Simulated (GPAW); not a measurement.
ZnSe (Stilleite), treated twice.

```xyz
2
Lattice="0.0000 2.8338 2.8338 2.8338 0.0000 2.8338 2.8338 2.8338 0.0000" Properties=species:S:1:pos:R:3 pbc="T T T"
Zn    0.0000    0.0000    0.0000
Se    1.4169    1.4169    1.4169
```

The cell and positions come from the Crystallography Open Database and are kept as given unless a step says otherwise.

The first (GPAW, G0W0 on LDA, PAW, 6×6×6 mesh, 189 bands, screening to 150 eV, Godby-Needs plasmon pole) moved the gap on the mesh from 1.04 eV to 2.34 eV.

Question: What gap does the second give (GPAW, G0W0 with rALDA vertex on LDA, PAW, 6×6×6 mesh, 88 bands, screening to 90 eV, Godby-Needs plasmon pole)?

2.44 eV, that is +0.11 eV from the first. 

These stock PAW sets were not made for GW; the filled d or f shell of Se lies in the frozen core, which bears on start and correction.

In the G0W0 with rALDA vertex run levels were corrected at 1 k point alone, so a gap called «on the mesh» is the least over those, and an edge elsewhere would be missed.

Wall times in the study that this comes from, which may hold more runs than are used here (GPAW, LDA, ZnSe, 2 atoms, k-mesh 6×6×6, cutoff 600 eV), all on 4 MPI ranks of Arm Neoverse V1, shared host:

| run | bands | screening cutoff | frequencies | wall time |
| --- | --- | --- | --- | --- |
| states at fixed density | 199 | – | – | 21 s |
| GW | 189 | 150 eV | plasmon pole | 9.9 min |
| GW | 88 | 90 eV | plasmon pole | 2.6 min |

Each time is that of one step. Some steps read the files of earlier runs, which need not all be listed here.

[Paths, hosts, dates, memory and timing lines, banners, echoed tables and standing remarks are left out of the program output.]

[Logs are printed without paths, hosts, clocks, repeated set-up lines and the standing remarks that a program may print on its own settings, such as how far it seeks lower states.]

[Runs of the session that timed out or met a known fault of the program may be left out.]

[Hosts, paths, dates, database ids (printed as entryN), source tags and the programs' standing remarks are cut or masked in the printed files.]
